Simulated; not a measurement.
# Collinear magnetic orders of ZnFe3C, part 2 of 2

Aim: find out whether ZnFe3C carries moments, and which collinear order costs least.

Plane-wave spin-polarised DFT; first run at PBEsol; each input names its own settings.

So far, largest site moment (μB): step 2 (run 1 (ferro +++)) 1.34; step 3 (run 2 (ferri ++−)) 1.34; step 4 (run 3 (antiferro q=(0,1/2,1/2) +−+−+−)) 1.56.

### 5. Start 4: antiferro q=(1/2,1/2,1/2) +−+−+−

Level of this step: PBEsol; plane-wave spin-polarised DFT, collinear, PAW, self-consistent single point; PAW set soft_1.

A self-consistent run from these starting moments shows which magnetic state they lead to.

The cell is doubled to 10 atoms to hold this order.

This run holds the same structure in another cell (a 3.773 → 7.546 Å, b 7.546 → 5.336 Å, α 45.0 → 60.0°, β 90.0 → 45.0°, γ 90.0 → 45.0°).

The input, input.yaml:

```yaml
crystal:
  lattice:
    - [7.54578, 0.0, 0.0]
    - [3.77289, 3.77289, 0.0]
    - [3.77289, 0.0, 3.77289]
  atoms:
    - { symbol: Zn, position: [0.0, 0.0, 0.0] }
    - { symbol: Zn, position: [0.5, 0.0, 0.0] }
    - { symbol: Fe, position: [0.0, 0.0, 0.5], spin: 2.8 }
    - { symbol: Fe, position: [0.5, 0.0, 0.5], spin: -2.8 }
    - { symbol: Fe, position: [0.5, 0.5, 0.5], spin: 2.8 }
    - { symbol: Fe, position: [0.0, 0.5, 0.5], spin: -2.8 }
    - { symbol: Fe, position: [0.0, 0.5, 0.0], spin: 2.8 }
    - { symbol: Fe, position: [0.5, 0.5, 0.0], spin: -2.8 }
    - { symbol: C, position: [0.75, 0.5, 0.5] }
    - { symbol: C, position: [0.25, 0.5, 0.5] }
magnetization:
  spin_polarized: true
kpoints:
  mp_grid: { grid: [5, 10, 10] }
hamiltonian:
  xc: pbesol
  pseudopotentials: { kind: paw, paw: { folder: soft_1 }, xc_functional: pbe }
scf:
  occupations: { method: fermi_dirac, width: 0.1 }
  lower_state_search: "off"
checkpoint:
  write: ground.run
  compress: false
  write_wavefunctions: false
  write_every: 100000
```

Launch:

```bash
dft run input.yaml --threads 4 --pin off --max-ram 8192MiB --backend cpu --events-out ev --progress --plain --runs-dir out
```

Numbers of over 12 decimals in the logs are rounded to 6 here.

What it wrote:

```text
[...]
Crystal: 10 atoms, lattice volume = 107.412 Å³
Basis set: ecut = 420 eV, 2085 PW (Γ)
Bands: 87, of which v1, the nominal top of the filled ones, is band 64 counted from 1 (63 counted from 0)
Symmetry: 12 space group operations
[...]
k-points: 58 of 500
[...]
Starting moments: Σ|m| = 16.8 μB on 6 of 10 sites
[...]
Free energy (F): -33748.494010 eV
[...]
Internal energy: -33748.173477 eV  (E = F + TS)
E sigma→0 (E₀):  -33748.333744 eV
Entropy (-TS):   -0.320533 eV (-32.053 meV/atom)
Fermi energy:    15.974616 eV
[...]
[key lines of the parts left out:]
SCF converged after 18 iterations
Magnetization: 0.0000 μB (64.0000 up, 64.0000 down)
```

Run time: 18 s. Hardware: 4 threads of Arm Neoverse V1, shared host; peak memory 0.95 GiB.

The run ends antiferromagnetic, with moments up to 1.38 μB, 32.1 meV an atom above the first run in free energy.

### 6. Start 5: antiferro q=(0,0,1/2) +−+−+−

A self-consistent run from these starting moments shows which magnetic state they lead to.

The cell is doubled to 10 atoms to hold this order.

This run holds the same structure in another cell (a 7.546 → 3.773 Å, b 5.336 → 3.773 Å, c 5.336 → 7.546 Å, α 60.0 → 90.0°, β 45.0 → 90.0°, γ 45.0 → 90.0°).

input.yaml, the sections that differ from step 5:

```yaml
crystal:
  lattice:
    - [3.77289, 0.0, 0.0]
    - [0.0, 3.77289, 0.0]
    - [0.0, 0.0, 7.54578]
  atoms:
    - { symbol: Zn, position: [0.0, 0.0, 0.0] }
    - { symbol: Zn, position: [0.0, 0.0, 0.5] }
    - { symbol: Fe, position: [0.5, 0.0, 0.25], spin: 2.8 }
    - { symbol: Fe, position: [0.5, 0.0, 0.75], spin: -2.8 }
    - { symbol: Fe, position: [0.0, 0.5, 0.25], spin: 2.8 }
    - { symbol: Fe, position: [0.0, 0.5, 0.75], spin: -2.8 }
    - { symbol: Fe, position: [0.5, 0.5, 0.0], spin: 2.8 }
    - { symbol: Fe, position: [0.5, 0.5, 0.5], spin: -2.8 }
    - { symbol: C, position: [0.5, 0.5, 0.25] }
    - { symbol: C, position: [0.5, 0.5, 0.75] }
kpoints:
  mp_grid: { grid: [10, 10, 5] }
# magnetization, hamiltonian, scf, checkpoint: as in step 5
```

What it wrote:

```text
[...]
Crystal: 10 atoms, lattice volume = 107.412 Å³
Basis set: ecut = 420 eV, 2065 PW (Γ)
Bands: 87, of which v1, the nominal top of the filled ones, is band 64 counted from 1 (63 counted from 0)
Symmetry: 8 space group operations
[...]
k-points: 63 of 500 (time reversal used)
[...]
Starting moments: Σ|m| = 16.8 μB on 6 of 10 sites
[...]
Free energy (F): -33748.539468 eV
[...]
Internal energy: -33748.226783 eV  (E = F + TS)
E sigma→0 (E₀):  -33748.383126 eV
Entropy (-TS):   -0.312686 eV (-31.269 meV/atom)
Fermi energy:    16.007014 eV
[...]
[key lines of the parts left out:]
SCF converged after 23 iterations
Magnetization: 0.0000 μB (64.0000 up, 64.0000 down)
```

Wall time 40 s (4 threads); peak memory 0.91 GiB; 2.6 min of CPU time.

The run ends antiferromagnetic, with moments up to 1.40 μB, 27.6 meV an atom above the first run in free energy.

### 7. The states side by side

Lowest of the starts tried; no proof of the ground state; «order kept» is no where a typed moment turned over or fell under 0.15 μB. Ranking, by row:

| typed order | final state | order kept | energy over the lowest (meV an atom) | energy (meV a magnetic atom) | largest moment (μB) | net moment (μB a cell) | atoms |
| --- | --- | --- | --- | --- | --- | --- | --- |
| ferro +++ | ferromagnetic | yes | 0 | 0 | 1.341 | 4.119 | 5 |
| ferri ++- | ferromagnetic | no | 0 | 0 | 1.341 | 4.119 | 5 |
| antiferro q=(0,0,1/2) +-+-+- | antiferromagnetic | yes | 27.55 | 45.92 | 1.397 | 0 | 10 |
| antiferro q=(0,1/2,1/2) +-+-+- | antiferromagnetic | yes | 30.57 | 50.94 | 1.559 | 0 | 10 |
| antiferro q=(1/2,1/2,1/2) +-+-+- | antiferromagnetic | yes | 32.1 | 53.49 | 1.376 | 0 | 10 |

### 8. Do the couplings give these energies?

Couplings from a run on the lowest state (constrained moments), the nearest shells, then any above a tenth of the largest J:

| pair | distance (Å) | mean J (meV) | range within the shell (meV) |
| --- | --- | --- | --- |
| Fe–Fe | 2.67 | 8.10 | 0 |
| Fe–Fe | 3.77 | -1.12 | 5.7 |
| Fe–Fe | 4.62 | 0.264 | 0 |
| Fe–Fe | 5.34 | -0.859 | 3.3 |
| Fe–Fe | 5.97 | -0.188 | 0 |
| Fe–Fe | 6.53 | -0.232 | 0 |
| Fe–Fe | 7.06 | 0.225 | 0 |
| Fe–Fe | 7.55 | 0.0237 | 0.19 |

With E = −Σ J e·e over ordered pairs, summed pair by pair out to 8.00 Å, the orders cost (meV a magnetic atom):

| typed order | self-consistent | from the couplings |
| --- | --- | --- |
| ferro +++ | 0.0 | 0.0 |
| antiferro q=(0,0,1/2) +-+-+- | 45.9 | 36.2 |
| antiferro q=(0,1/2,1/2) +-+-+- | 50.9 | 53.1 |
| antiferro q=(1/2,1/2,1/2) +-+-+- | 53.5 | 58.7 |

### 9. Summary of results

```yaml
lowest_state_found: ferromagnetic (typed ferro +++)
largest_site_moment_in_that_state: 1.34 μB
net_moment_a_cell_in_that_state: 4.12 μB
next_state: antiferromagnetic, 45.9 meV a magnetic atom higher
```

What this shows: Of the runs that finished, the ferromagnetic state from the start «ferro +++» lies lowest, with moments up to 1.34 μB, 46 meV a magnetic atom below the next, an antiferromagnetic state. 1 of 5 starts lost or turned typed moments, so their energies belong to the state reached, not the one typed. The couplings rank the orders as the self-consistent runs do; the largest miss is 9.71 meV, on an order at 45.9 meV.

**Limits.** Only free energies at a smearing of 0.1 eV are compared; with states at the Fermi level the differences shift at zero width. Only 4 distinct collinear end states were compared; further patterns, canted and longer-period orders are not in the ranking. The cell is a computed entry of a database, at its computed volume; whether it is the phase that this substance takes at low temperature was not checked, so the results belong to this structure alone. The program's own search for lower states was off in the run that this rests on.

[Logs and program files are shortened in this print: banners, set-up blocks, solver, clock and traceback lines can be left out without a mark of their own.]

[Logs are printed without paths, hosts, clocks, repeated set-up lines and the standing remarks that a program may print on its own settings, such as how far it seeks lower states.]

[Hosts, paths, dates, database ids (printed as entryN), source tags and the programs' standing remarks are cut or masked in the printed files.]

[Where a cell is said to come from a database of computed structures, the database is the Materials Project.]
